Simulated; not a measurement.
# Collinear magnetic orders of MgMnGe, part 2 of 2

A self-consistent run ends on one state, which hangs on the start. Several orders of MgMnGe are therefore started and their energies compared.

Plane-wave spin-polarised DFT; first run at PBE; each input names its own settings.

So far, largest site moment (μB): step 2 (start 1: ferro ++) 2.46; step 3 (run 2 (antiferro +−)) 2.94.

## Step 4: Start 3: antiferro q=(0,1/2,0) +−+−

Level of this step: PBE; plane-wave spin-polarised DFT, collinear, default PAW files, self-consistent single point.

Wavevectors q are in fractions of the reciprocal vectors of the first cell as typed.

This order needs a doubled cell of 12 atoms.

input.yaml

```yaml
crystal:
  lattice:
    - [3.97, 0.0, 0.0]
    - [0.0, 7.94, 0.0]
    - [0.0, 0.0, 6.552]
  atoms:
    - { symbol: Mg, position: [0.5, 0.0, 0.1623] }
    - { symbol: Mg, position: [0.5, 0.5, 0.1623] }
    - { symbol: Mg, position: [0.0, 0.25, 0.8377] }
    - { symbol: Mg, position: [0.0, 0.75, 0.8377] }
    - { symbol: Mn, position: [0.0, 0.0, 0.5], spin: 3.5 }
    - { symbol: Mn, position: [0.0, 0.5, 0.5], spin: -3.5 }
    - { symbol: Mn, position: [0.5, 0.25, 0.5], spin: 3.5 }
    - { symbol: Mn, position: [0.5, 0.75, 0.5], spin: -3.5 }
    - { symbol: Ge, position: [0.5, 0.0, 0.7483] }
    - { symbol: Ge, position: [0.5, 0.5, 0.7483] }
    - { symbol: Ge, position: [0.0, 0.25, 0.2517] }
    - { symbol: Ge, position: [0.0, 0.75, 0.2517] }
magnetization:
  spin_polarized: true
kpoints:
  mp_grid: { grid: [12, 6, 8] }
hamiltonian:
  xc: pbe
scf:
  occupations: { method: fermi_dirac, width: 0.1 }
  lower_state_search: "off"
checkpoint:
  write: ground.run
  compress: false
  write_wavefunctions: false
  write_every: 100000
```

On the command line:

```bash
dft run input.yaml --threads 4 --pin off --max-ram 8192MiB --backend cpu --events-out ev --progress --plain --runs-dir out
```

Numbers of over 12 decimals in the logs are rounded to 6 here.

The program printed:

```text
[...]
Crystal: 12 atoms, lattice volume = 206.531 Å³
Basis set: ecut = 420 eV, 4059 PW (Γ)
Bands: 102, of which v1, the nominal top of the filled ones, is band 78 counted from 1 (77 counted from 0)
Symmetry: 4 space group operations
[...]
k-points: 182 of 576
[...]
Starting moments: Σ|m| = 14 μB on 4 of 12 sites
[...]
Free energy (F): -40472.697565 eV
[...]
Internal energy: -40472.463711 eV  (E = F + TS)
E sigma→0 (E₀):  -40472.580638 eV
Entropy (-TS):   -0.233854 eV (-19.488 meV/atom)
Fermi energy:    10.620931 eV
[...]
[key lines of the parts left out:]
SCF converged after 13 iterations
Magnetization: 0.0000 μB (78.0000 up, 78.0000 down)
```

Run time: 34 s. Hardware: 4 threads of Intel Xeon 6975P-C (Granite Rapids), shared host; peak memory 3.8 GiB; 2.3 min of CPU time.

Site moment by atom:

| atom | site moment (μB) |
| --- | --- |
| Mg1 | -0.01 |
| Mg2 | 0.01 |
| Mg3 | -0.01 |
| Mg4 | 0.01 |
| Mn5 | 2.79 |
| Mn6 | -2.79 |
| Mn7 | 2.79 |
| Mn8 | -2.79 |
| Ge9 | -0.04 |
| Ge10 | 0.04 |
| Ge11 | -0.04 |
| Ge12 | 0.04 |

The run ends antiferromagnetic, with moments up to 2.79 μB, 3.03 meV an atom below the first run in free energy.

## Step 5: Run 4 (antiferro q=(1/2,1/2,0) +−+−)

A self-consistent run from these starting moments shows which magnetic state they lead to.

This order needs a doubled cell of 12 atoms.

This run holds the same structure in another cell (a 3.970 → 7.940 Å, b 7.940 → 5.614 Å, γ 90.0 → 45.0°).

input.yaml, the sections that differ from step 4:

```yaml
crystal:
  lattice:
    - [7.94, 0.0, 0.0]
    - [3.97, 3.97, 0.0]
    - [0.0, 0.0, 6.552]
  atoms:
    - { symbol: Mg, position: [0.25, 0.0, 0.1623] }
    - { symbol: Mg, position: [0.75, 0.0, 0.1623] }
    - { symbol: Mg, position: [0.75, 0.5, 0.8377] }
    - { symbol: Mg, position: [0.25, 0.5, 0.8377] }
    - { symbol: Mn, position: [0.0, 0.0, 0.5], spin: 3.5 }
    - { symbol: Mn, position: [0.5, 0.0, 0.5], spin: -3.5 }
    - { symbol: Mn, position: [0.0, 0.5, 0.5], spin: 3.5 }
    - { symbol: Mn, position: [0.5, 0.5, 0.5], spin: -3.5 }
    - { symbol: Ge, position: [0.25, 0.0, 0.7483] }
    - { symbol: Ge, position: [0.75, 0.0, 0.7483] }
    - { symbol: Ge, position: [0.75, 0.5, 0.2517] }
    - { symbol: Ge, position: [0.25, 0.5, 0.2517] }
kpoints:
  mp_grid: { grid: [6, 12, 8] }
# magnetization, hamiltonian, scf, checkpoint: as in step 4
```

The program printed:

```text
[...]
Crystal: 12 atoms, lattice volume = 206.531 Å³
Basis set: ecut = 420 eV, 4081 PW (Γ)
Bands: 102, of which v1, the nominal top of the filled ones, is band 78 counted from 1 (77 counted from 0)
Symmetry: 8 space group operations
[...]
k-points: 125 of 576
[...]
Starting moments: Σ|m| = 14 μB on 4 of 12 sites
[...]
Free energy (F): -40472.405267 eV
[...]
Internal energy: -40472.099456 eV  (E = F + TS)
E sigma→0 (E₀):  -40472.252362 eV
Entropy (-TS):   -0.305811 eV (-25.484 meV/atom)
Fermi energy:    10.684337 eV
[...]
[key lines of the parts left out:]
SCF converged after 15 iterations
Magnetization: 0.0000 μB (78.0000 up, 78.0000 down)
```

The job ended after 24 s (4 threads; peak memory 2.9 GiB).

The run ends antiferromagnetic, with moments up to 2.70 μB, 21.3 meV an atom above the first run in free energy.

## Step 6: Ranking

Lowest of the starts tried; no proof of the ground state. Ranking, by row:

| typed order | final state | order kept | energy over the lowest (meV an atom) | energy (meV a magnetic atom) | largest moment (μB) | net moment (μB a cell) | atoms |
| --- | --- | --- | --- | --- | --- | --- | --- |
| antiferro +- | antiferromagnetic | yes | 0 | 0 | 2.944 | 0 | 6 |
| antiferro q=(0,1/2,0) +-+- | antiferromagnetic | yes | 13.8 | 41.39 | 2.794 | 0 | 12 |
| ferro ++ | ferromagnetic | yes | 16.83 | 50.48 | 2.457 | 4.732 | 6 |
| antiferro q=(1/2,1/2,0) +-+- | antiferromagnetic | yes | 38.16 | 114.5 | 2.703 | 0 | 12 |

## Step 7: Do the couplings give these energies?

Couplings from a run on the lowest state (constrained moments), the nearest shells, then any above a tenth of the largest J:

| pair | distance (Å) | mean J (meV) | range within the shell (meV) |
| --- | --- | --- | --- |
| Mn–Mn | 2.81 | 15.5 | 0 |
| Mn–Mn | 3.97 | -6.80 | 0 |
| Mn–Mn | 5.61 | 18.6 | 0 |
| Mn–Mn | 6.28 | 4.40 | 0 |
| Mn–Mn | 6.55 | -1.06 | 0 |
| Mn–Mn | 7.13 | -0.239 | 0 |
| Mn–Mn | 7.66 | 1.40 | 0 |
| Mn–Mn | 7.94 | 4.03 | 0 |
| Mn–Mn | 8.42 | 2.36 | 0 |

With E = −Σ J e·e over ordered pairs, summed pair by pair out to 11.57 Å, the orders cost (meV a magnetic atom):

| typed order | self-consistent | from the couplings |
| --- | --- | --- |
| antiferro +- | 0.0 | 0.0 |
| antiferro q=(0,1/2,0) +-+- | 41.4 | 24.3 |
| ferro ++ | 50.5 | -202.5 |
| antiferro q=(1/2,1/2,0) +-+- | 114.5 | -148.4 |

## Step 8: Outcome

```
lowest state found                : antiferromagnetic (typed antiferro +−)
largest site moment in that state : 2.94 μB
net moment a cell in that state   : 0 μB
next state                        : antiferromagnetic, 41.4 meV a magnetic atom higher
```

In words: Of the runs that finished, the antiferromagnetic state from the start «antiferro +−» lies lowest, with moments up to 2.94 μB, 41 meV a magnetic atom below the next, another antiferromagnetic state. A coupling run on the lowest state with moments reads a negative rotation (-401 meV a cell at q = (0.00, 0.00, 0.25) of its cell, a point of a coarse mesh), so another order, collinear or not, may lie lower; for orders in the ranking the self-consistent energies outweigh this reading. The couplings rank the orders otherwise than the self-consistent runs; why was not tested.

To bear in mind: Only free energies at a smearing of 0.1 eV are compared; with states at the Fermi level the differences shift at zero width. Only 4 distinct end states were reached, which is no proof of the ground state: further patterns and wavevectors are not in the ranking. The cell is a database entry; whether it is the phase that this substance takes at low temperature was not checked, so the results belong to this structure alone. The program's own search for lower states was off in the run that this rests on.

[Logs and program files are shortened in this print: banners, set-up blocks, solver, clock and traceback lines can be left out without a mark of their own.]

[Logs are printed without paths, hosts, clocks, repeated set-up lines and the standing remarks that a program may print on its own settings, such as how far it seeks lower states.]

[Hosts, paths, dates, database ids (printed as entryN), source tags and the programs' standing remarks are cut or masked in the printed files.]

[Where a cell is said to come from a database of computed structures, the database is the Materials Project.]
